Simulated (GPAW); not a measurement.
PtSe2 (P-3m1), treated twice.

```
Pt Se
1.0
     3.71731    0.00000    0.00000
    -1.85865    3.21928    0.00000
     0.00000    0.00000    5.82007
Pt Se
1 2
Direct
  0.00000 0.00000 0.00000
  0.66667 0.33333 0.77461
  0.33333 0.66667 0.22539
```

The cell and positions are those that the Materials Project relaxed with its own functionals (PBE, PBE+U or r2SCAN), kept fixed. Spin-orbit coupling is left out unless a run names it.

The first (GPAW, one-shot HSE06 on PBE, PAW, 6×6×4 mesh, static) moved the gap on the mesh from 0.72 eV to 1.13 eV.

Q: What gap does the second give (GPAW, GLLB-SC on GLLB-SC, PAW, 6×6×4 mesh, static)?

0.99 eV, that is −0.15 eV from the first. The hybrid holds a fixed share of exchange, while G0W0 computes the screening of this system.

The 6×6×4 mesh is coarse for this cell, which bears on the long-range parts of exchange and screening.

Wall times in the study that this comes from, which may hold more runs than are used here (GPAW, PtSe2, 3 atoms, k-mesh 6×6×4, cutoff 450 eV), all on 4 MPI ranks of Intel Xeon Platinum 8375C at 2.90GHz (Ice Lake), shared host:

| run | level | wall time |
| --- | --- | --- |
| SCF | PBE | 6.4 s |
| hybrid levels | HSE06 on PBE | 5.8 s |
| SCF | GLLB-SC | 7.6 s |

Each time is that of one step. Some steps read the files of earlier runs, which need not all be listed here.

[Paths, hosts, dates, memory and timing lines, banners, echoed tables and standing remarks are left out of the program output.]

[Logs are printed without paths, hosts, clocks, repeated set-up lines and the standing remarks that a program may print on its own settings, such as how far it seeks lower states.]

[Runs of the session that timed out or met a known fault of the program may be left out.]

[Hosts, paths, dates, database ids (printed as entryN), source tags and the programs' standing remarks are cut or masked in the printed files.]
